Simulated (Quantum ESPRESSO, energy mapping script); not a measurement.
# CrB2: energy mapping under PBE, QE, GBRV (isotropic strain to volume × 0.94), part 2 of 2

Aim: the exchange couplings of CrB2 from the energies of a few collinear orders, and the ordering temperature that they give.

PBE; plane waves, collinear spin, no spin–orbit coupling.

So far. Step 6 (Order 5: parallel, cell C of 6 atoms): The run ends ferromagnetic. For each magnetic atom its energy differs from the parallel run of the first cell by -0.56 meV, an error that one common reference would have brought in. Step 7 (Run 6 (compensated +−; cell C, 6 atoms)): The run ends antiferromagnetic, 38.07 meV a magnetic atom below the parallel order of its cell (energies taken at zero occupation width, not the printed F).

### Step 8. Order 7: parallel, cell D of 9 atoms

Level of this step: PBE, GBRV potentials (Quantum ESPRESSO).

The parallel order again, as the reference for this cell.

File pw.in:

```
&control
  calculation = 'scf'
  prefix = 'pw'
  outdir = './tmp/'
  pseudo_dir = './pseudo/'
  verbosity = 'low'
/
&system
  ibrav = 0
  nat = 9
  ntyp = 2
  ecutwfc = 45
  ecutrho = 360
  nbnd = 49
  occupations = 'smearing'
  smearing = 'fd'
  degauss = 0.00734986
  nspin = 2
  starting_magnetization(1) = 0.1786
/
&electrons
  conv_thr = 2.2e-08
  electron_maxstep = 120
  mixing_beta = 0.3
  mixing_mode = 'plain'
/
ATOMIC_SPECIES
  Cr 51.9961 Cr.upf
  B 10.8100 B.upf
CELL_PARAMETERS angstrom
  1.45468537 -2.51958897 -3.00732935
  -2.90937074 0.00000000 -3.00732935
  1.45468537 2.51958897 -3.00732935
ATOMIC_POSITIONS crystal
  Cr 0.66666667 0.66666667 0.66666667
  Cr 0.33333333 0.33333333 0.33333333
  Cr 0.00000000 0.00000000 0.00000000
  B 0.16666667 0.50000000 0.83333333
  B 0.83333333 0.16666667 0.50000000
  B 0.50000000 0.83333333 0.16666667
  B 0.50000000 0.16666667 0.83333333
  B 0.16666667 0.83333333 0.50000000
  B 0.83333333 0.50000000 0.16666667
K_POINTS automatic
  8 8 8 0 0 0
```

The run is started by

```bash
$ OMP_NUM_THREADS=1 mpirun -n 8 pw.x -nk 8 -in pw.in > pw.out
```

Log:

```text
[banner, memory and clock lines left out]
Program PWSCF v.7.5 starts
[...]
unit-cell volume          =     446.3007 (a.u.)^3
     number of atoms/cell      =            9
[...]
number of electrons       =        60.00
     number of Kohn-Sham states=           49
     kinetic-energy cutoff     =      45.0000  Ry
     charge density cutoff     =     360.0000  Ry
[...]
internal energy E=F+TS    =    -565.05229614 Ry
     The total energy is F=E-TS. E is the sum of the following terms:
     one-electron contribution =    -195.08171725 Ry
     hartree contribution      =     133.82339555 Ry
     xc contribution           =     -86.17070606 Ry
     ewald contribution        =    -417.62326838 Ry
     total magnetization       =     2.75 Bohr mag/cell
     absolute magnetization    =     2.85 Bohr mag/cell
     convergence has been achieved in  16 iterations
[key lines of the parts left out:]
!    total energy              =    -565.06681828 Ry
the Fermi energy is    17.7175 ev
```

Run time: 1.7 min. Hardware: 8 MPI ranks of Arm Neoverse N1, shared host; peak memory 1 GiB.

The run ends ferromagnetic. For each magnetic atom its energy differs from the parallel run of the first cell by -0.32 meV, an error that one common reference would have brought in.

### Step 9. Order 8: uncompensated ++−, cell D of 9 atoms

This order reverses 4 of the 6 neighbours at 2.91 Å, 1.33 of the 2 neighbours at 3.01 Å and 4 of the 12 neighbours at 4.18 Å, counted for an average magnetic atom.

pw.in: that of step 8 with these lines changed.

```diff
@@ -10,6 +10,6 @@
   nat = 9
-  ntyp = 2
+  ntyp = 3
   ecutwfc = 45
   ecutrho = 360
-  nbnd = 49
+  nbnd = 46
   occupations = 'smearing'
@@ -19,2 +19,3 @@
   starting_magnetization(1) = 0.1786
+  starting_magnetization(2) = -0.1786
 /
@@ -27,3 +28,4 @@
 ATOMIC_SPECIES
-  Cr 51.9961 Cr.upf
+  Cr1 51.9961 Cr.upf
+  Cr2 51.9961 Cr.upf
   B 10.8100 B.upf
@@ -34,5 +36,5 @@
 ATOMIC_POSITIONS crystal
-  Cr 0.66666667 0.66666667 0.66666667
-  Cr 0.33333333 0.33333333 0.33333333
-  Cr 0.00000000 0.00000000 0.00000000
+  Cr1 0.66666667 0.66666667 0.66666667
+  Cr1 0.33333333 0.33333333 0.33333333
+  Cr2 0.00000000 0.00000000 0.00000000
   B 0.16666667 0.50000000 0.83333333
```

Log:

```text
[banner, memory and clock lines left out]
Program PWSCF v.7.5 starts
[...]
unit-cell volume          =     446.3007 (a.u.)^3
     number of atoms/cell      =            9
[...]
number of electrons       =        60.00
     number of Kohn-Sham states=           46
     kinetic-energy cutoff     =      45.0000  Ry
     charge density cutoff     =     360.0000  Ry
[...]
internal energy E=F+TS    =    -565.04973321 Ry
     The total energy is F=E-TS. E is the sum of the following terms:
     one-electron contribution =    -195.01937251 Ry
     hartree contribution      =     133.74483297 Ry
     xc contribution           =     -86.15192529 Ry
     ewald contribution        =    -417.62326838 Ry
     total magnetization       =     0.61 Bohr mag/cell
     absolute magnetization    =     2.74 Bohr mag/cell
     convergence has been achieved in  20 iterations
[key lines of the parts left out:]
!    total energy              =    -565.06428462 Ry
the Fermi energy is    17.7729 ev
```

It took 2.1 min on 8 MPI ranks; peak memory 1 GiB; 16 min of CPU time.

The run ends ferrimagnetic, 11.56 meV a magnetic atom above the parallel order of its cell (energies taken at zero occupation width, not the printed F).

### Step 10. Parallel start in cell E (9 atoms)

A new cell needs its own zero of energy.

This run holds the same structure in another cell (a 4.184 → 2.909 Å, b 4.184 → 2.909 Å, c 4.184 → 9.022 Å, α 74.0 → 90.0°, β 74.0 → 90.0°, γ 74.0 → 120.0°).

File pw.in:

```
&control
  calculation = 'scf'
  prefix = 'pw'
  outdir = './tmp/'
  pseudo_dir = './pseudo/'
  verbosity = 'low'
/
&system
  ibrav = 0
  nat = 9
  ntyp = 2
  ecutwfc = 45
  ecutrho = 360
  nbnd = 49
  occupations = 'smearing'
  smearing = 'fd'
  degauss = 0.00734986
  nspin = 2
  starting_magnetization(1) = 0.1786
/
&electrons
  conv_thr = 2.2e-08
  electron_maxstep = 120
  mixing_beta = 0.3
  mixing_mode = 'plain'
/
ATOMIC_SPECIES
  Cr 51.9961 Cr.upf
  B 10.8100 B.upf
CELL_PARAMETERS angstrom
  2.90937074 0.00000000 0.00000000
  -1.45468537 2.51958897 0.00000000
  0.00000000 0.00000000 9.02198806
ATOMIC_POSITIONS crystal
  Cr 0.00000000 0.00000000 0.00000000
  Cr 0.00000000 0.00000000 0.33333333
  Cr 0.00000000 0.00000000 0.66666667
  B 0.33333333 0.66666667 0.16666667
  B 0.33333333 0.66666667 0.50000000
  B 0.33333333 0.66666667 0.83333333
  B 0.66666667 0.33333333 0.16666667
  B 0.66666667 0.33333333 0.50000000
  B 0.66666667 0.33333333 0.83333333
K_POINTS automatic
  13 13 4 0 0 0
```

Log:

```text
[banner, memory and clock lines left out]
Program PWSCF v.7.5 starts
[...]
unit-cell volume          =     446.3007 (a.u.)^3
     number of atoms/cell      =            9
[...]
number of electrons       =        60.00
     number of Kohn-Sham states=           49
     kinetic-energy cutoff     =      45.0000  Ry
     charge density cutoff     =     360.0000  Ry
[...]
internal energy E=F+TS    =    -565.05231594 Ry
     The total energy is F=E-TS. E is the sum of the following terms:
     one-electron contribution =    -195.08672951 Ry
     hartree contribution      =     133.83247519 Ry
     xc contribution           =     -86.17479340 Ry
     ewald contribution        =    -417.62326823 Ry
     total magnetization       =     2.81 Bohr mag/cell
     absolute magnetization    =     2.92 Bohr mag/cell
     convergence has been achieved in  17 iterations
[key lines of the parts left out:]
!    total energy              =    -565.06681208 Ry
the Fermi energy is    17.7196 ev
```

Elapsed: 1.7 min, on 8 MPI ranks; peak memory 1.1 GiB; 13 min of CPU time.

The run ends ferromagnetic. For each magnetic atom its energy differs from the parallel run of the first cell by -0.35 meV, an error that one common reference would have brought in.

### Step 11. Uncompensated ++− start in cell E (9 atoms)

This order reverses 0 of the 6 neighbours at 2.91 Å, 1.33 of the 2 neighbours at 3.01 Å and 8 of the 12 neighbours at 4.18 Å, counted for an average magnetic atom.

pw.in: that of step 10 with these lines changed.

```diff
@@ -10,6 +10,6 @@
   nat = 9
-  ntyp = 2
+  ntyp = 3
   ecutwfc = 45
   ecutrho = 360
-  nbnd = 49
+  nbnd = 46
   occupations = 'smearing'
@@ -19,2 +19,3 @@
   starting_magnetization(1) = 0.1786
+  starting_magnetization(2) = -0.1786
 /
@@ -27,3 +28,4 @@
 ATOMIC_SPECIES
-  Cr 51.9961 Cr.upf
+  Cr1 51.9961 Cr.upf
+  Cr2 51.9961 Cr.upf
   B 10.8100 B.upf
@@ -34,5 +36,5 @@
 ATOMIC_POSITIONS crystal
-  Cr 0.00000000 0.00000000 0.00000000
-  Cr 0.00000000 0.00000000 0.33333333
-  Cr 0.00000000 0.00000000 0.66666667
+  Cr1 0.00000000 0.00000000 0.00000000
+  Cr1 0.00000000 0.00000000 0.33333333
+  Cr2 0.00000000 0.00000000 0.66666667
   B 0.33333333 0.66666667 0.16666667
```

Log:

```text
[banner, memory and clock lines left out]
Program PWSCF v.7.5 starts
[...]
unit-cell volume          =     446.3007 (a.u.)^3
     number of atoms/cell      =            9
[...]
number of electrons       =        60.00
     number of Kohn-Sham states=           46
     kinetic-energy cutoff     =      45.0000  Ry
     charge density cutoff     =     360.0000  Ry
[...]
internal energy E=F+TS    =    -565.04734276 Ry
     The total energy is F=E-TS. E is the sum of the following terms:
     one-electron contribution =    -195.04965861 Ry
     hartree contribution      =     133.80439713 Ry
     xc contribution           =     -86.17881305 Ry
     ewald contribution        =    -417.62326823 Ry
     total magnetization       =     0.49 Bohr mag/cell
     absolute magnetization    =     3.27 Bohr mag/cell
     convergence has been achieved in  23 iterations
[key lines of the parts left out:]
!    total energy              =    -565.06384019 Ry
the Fermi energy is    17.7285 ev
```

Wall time 2.1 min (8 MPI ranks); peak memory 1.1 GiB; 16 min of CPU time.

The run ends ferrimagnetic, 18.02 meV a magnetic atom above the parallel order of its cell (energies taken at zero occupation width, not the printed F).

### Step 12. The fit

Each energy difference is a sum of couplings weighted by the pairs that the order reverses. A few near shells are fitted to the differences by least squares. Energies are those extrapolated to zero occupation width, not the free energies F.

The orders side by side; each is measured from the parallel order in the same cell and on the same mesh:

| order | atoms | energy (meV a magnetic atom) | moments (μB) | moments kept as typed | opposed neighbours at 2.91, 3.01, 4.18 Å |
| --- | --- | --- | --- | --- | --- |
| parallel in cell A | 6 | 0.00 | 0.85 | yes | 0, 0, 0 |
| compensated +− in cell A | 6 | 16.52 | 0.95 | yes | 4, 2, 4 |
| parallel in cell B | 6 | 0.00 | 0.87 | yes | 0, 0, 0 |
| compensated +− in cell B | 6 | 31.59 | 0.93 | yes | 0, 2, 12 |
| parallel in cell C | 6 | 0.00 | 0.85 | yes | 0, 0, 0 |
| compensated +− in cell C | 6 | -38.07 | 1.05 | yes | 4, 0, 8 |
| parallel in cell D | 9 | 0.00 | 0.85 | yes | 0, 0, 0 |
| uncompensated ++− in cell D | 9 | 11.56 | 0.73 to 0.90 | yes | 4, 1.33, 4 |
| parallel in cell E | 9 | 0.00 | 0.87 | yes | 0, 0, 0 |
| uncompensated ++− in cell E | 9 | 18.02 | 0.81 to 1.15 | yes | 0, 1.33, 8 |

Fitted to E = −Σ J e·e over ordered pairs of unit vectors (J > 0 favours parallel moments):

| pair | distance (Å) | neighbours | J (meV) |
| --- | --- | --- | --- |
| Cr–Cr | 2.91 | 6 | -1.83 |
| Cr–Cr | 3.01 | 2 | 12.1 |
| Cr–Cr | 4.18 | 12 | -0.763 |
| Cr–Cr | 5.04 | 6 | -1.40 |

Adding the shell at 6.01 Å gives -1.5, 12, -0.72, -1.8 and -1.1 meV and a mean-field temperature of 245 K, an exact solve that tests nothing.

Limits of this fit: moments change by up to 33 % between orders; near shells that these orders cannot separate enter the values.

In mean field these couplings order at 261 K, at q = (0.00, 0.50, 0.00) in fractions of the conventional cell's reciprocal vectors, and give a Curie–Weiss temperature of -33.3 K.

### Step 13. Monte Carlo

Mean field ignores fluctuations and overstates the ordering temperature, so the model is also sampled. The heat capacity peaks where order sets in.

Classical unit spins with these couplings on 8×8×4 copies of a cell that holds the lowest order (512 spins), heat-bath sweeps, cooled from random directions, 1412 sweeps to settle and 4238 measured at each temperature, averaged over 8 runs.

| T (K) | order along the lowest pattern | net moment | heat capacity (k_B a spin) |
| --- | --- | --- | --- |
| 31.3 | 0.23 | 0.01 | 1.04 |
| 53.6 | 0.25 | 0.02 | 1.08 |
| 87.0 | 0.31 | 0.02 | 1.24 |
| 109 | 0.33 | 0.02 | 1.42 |
| 131 | 0.27 | 0.03 | 1.71 |
| 165 | 0.15 | 0.03 | 1.12 |
| 187 | 0.12 | 0.03 | 0.84 |
| 209 | 0.10 | 0.03 | 0.68 |
| 232 | 0.09 | 0.03 | 0.53 |
| 265 | 0.08 | 0.03 | 0.42 |
| 287 | 0.07 | 0.03 | 0.36 |

The smoothed heat capacity peaks at 130 K. The order column follows one pattern alone; equivalent domains or another pattern share the rest.

### Step 14. Beside the first set of runs

The first set of orders, under PBE, QE, GBRV, isotropic strain to volume × 1, took 2.3 h of CPU time summed over its finished orders (seed run apart), these 2.2 h.

| quantity | this set | first set |
| --- | --- | --- |
| J at 2.91 Å (2.97 Å in the first set), meV | -1.83 | -0.358 |
| J at 3.01 Å (3.07 Å in the first set), meV | 12.1 | 10.4 |
| J at 4.18 Å (4.27 Å in the first set), meV | -0.763 | -0.897 |
| J at 5.04 Å (5.14 Å in the first set), meV | -1.40 | -3.58 |

The coupling that led in the first set goes from 10.4 to 12.1 meV.

### Step 15. Results

```json
{
  "lowest order tried": "compensated +− in cell C",
  "largest fitted value (a combination of shells), Cr–Cr at 3.01 Å": "12.1 meV",
  "ordering temperature, mean field": "261 K",
  "heat-capacity peak, Monte Carlo": "130 K"
}
```

Of the orders tried, CrB2 (isotropic strain to volume × 0.94) prefers the order “compensated +− in cell C” under PBE, QE, GBRV, with 4 of 6 neighbours at 2.91 Å, 0 of 2 neighbours at 3.01 Å and 8 of 12 neighbours at 4.18 Å opposed, and the heat capacity of the fitted model peaks near 130 K (Monte Carlo, classical spins). The largest fitted coupling is the Cr–Cr pair at 3.01 Å, ferromagnetic at 12 meV. The orders also reverse pairs at 5.82 Å, which are not fitted, so the fitted values hold their part too. With 5 differences for 4 couplings the fit misses by 2.1 meV at most, which is not small: farther shells, terms beyond the Heisenberg form or the mesh can cause that. In the fitted orders moments change by up to 33 % against the parallel run of the same cell, so a model of fixed spins is doubtful here. Every order is gapless on its mesh at this level. In a metal exchange reaches farther, and a short model of fixed moments is less apt. Monte Carlo puts the peak at 0.50 of the mean-field temperature, low enough to point to frustration or weakly coupled layers or chains. In tests on simple cubic and body-centred models such peaks lay 5 to 6 % under the bulk value. On cooling, the order along the one computed pattern stays at or under 0.39: the model settles in an equivalent domain, a degenerate mixture or another order.

[Logs and program files are shortened in this print: banners, set-up blocks, solver, clock and traceback lines can be left out without a mark of their own.]

[Logs are printed without paths, hosts, clocks, repeated set-up lines and the standing remarks that a program may print on its own settings, such as how far it seeks lower states.]

[Hosts, paths, dates, database ids (printed as entryN), source tags and the programs' standing remarks are cut or masked in the printed files.]

[Where a cell is said to come from a database of computed structures, the database is the Materials Project.]
